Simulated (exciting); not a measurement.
Two BSE runs for the Sn L₃ edge of SnS (Herzenbergite), space group Cmcm. Run A: exciting, all-electron LAPW+lo, LDA, exchange and screened direct term (singlet BSE), 3×3×3 shifted k points, 34 conduction bands, |G+q| up to 3 bohr⁻¹ (2 in the exchange term), full RPA screening with nempty = 64, Lorentzian half width 1.38 eV. Run B differs in one setting: k mesh, kernel cutoff, basis, band set, screening or width.

Energy from the Kohn–Sham onset, core level to the lowest empty state found on the meshes used; one zero for both, scaled to A's maximum:

```csv
E (eV),A,B
-8.5,0.02,0.06
-8.0,0.02,0.07
-7.5,0.03,0.07
-7.0,0.03,0.08
-6.5,0.03,0.08
-6.0,0.03,0.09
-5.5,0.03,0.09
-5.0,0.04,0.10
-4.5,0.04,0.11
-4.0,0.05,0.12
-3.5,0.05,0.13
-3.0,0.06,0.14
-2.5,0.06,0.15
-2.0,0.08,0.16
-1.5,0.09,0.18
-1.0,0.11,0.19
-0.5,0.13,0.21
0.0,0.16,0.23
0.5,0.19,0.25
1.0,0.22,0.27
1.5,0.25,0.30
2.0,0.29,0.32
2.5,0.32,0.35
3.0,0.36,0.38
3.5,0.40,0.40
4.0,0.44,0.43
4.5,0.49,0.46
5.0,0.54,0.49
5.5,0.61,0.52
6.0,0.67,0.55
6.5,0.72,0.58
7.0,0.76,0.61
7.5,0.80,0.64
8.0,0.87,0.66
8.5,0.93,0.68
9.0,0.97,0.70
9.5,0.98,0.72
10.0,0.99,0.73
10.5,0.98,0.74
11.0,0.97,0.75
11.5,0.96,0.76
12.0,0.96,0.76
12.5,0.98,0.76
13.0,0.98,0.76
13.5,0.99,0.76
14.0,0.99,0.76
14.5,1.00,0.75
15.0,0.99,0.74
15.5,0.97,0.73
16.0,0.94,0.72
16.5,0.90,0.70
```

The database entry behind the starting cell lists a temperature of 905 K, so it need not match the best structure at ambient conditions.

Which is the likeliest?

The half width (eV) from 1.38 to 4.14. The spectrum differs from run A by 23 % r.m.s. The highest maximum lies at 12.7 eV (0.76), against 14.4 eV (1.00). Only the width of each line changes; the area stays. A table step wider than the lines misses their tops. Other settings could leave a like mark; this is the change that was made.

Measured cost of this study's runs, whether or not they are used above (exciting, LDA, LAPW, SnS, 4 atoms), on shared hosts:

| run | k-mesh | empty bands | hardware | runs | wall time |
| --- | --- | --- | --- | --- | --- |
| SCF | 4×4×3 | – | 2 MPI ranks of Arm Neoverse V1 | 2 | 42 s each |
| core-level BSE | 3×3×3 | 34 | 2 MPI ranks of Arm Neoverse V1 | 1 | 23 min |
| core-level BSE, from stored matrix elements | 3×3×3 | 34 | 2 threads of Arm Neoverse V1 | 1 | 52 s |

Each time is that of one step. Some steps read the files of earlier runs, which need not all be listed here.

[Banner, clock and machine lines of the logs are left out without a mark of their own.]

[Logs are printed without paths, hosts, clocks, repeated set-up lines and the standing remarks that a program may print on its own settings, such as how far it seeks lower states.]

[Hosts, paths, dates, database ids (printed as entryN), source tags and the programs' standing remarks are cut or masked in the printed files.]
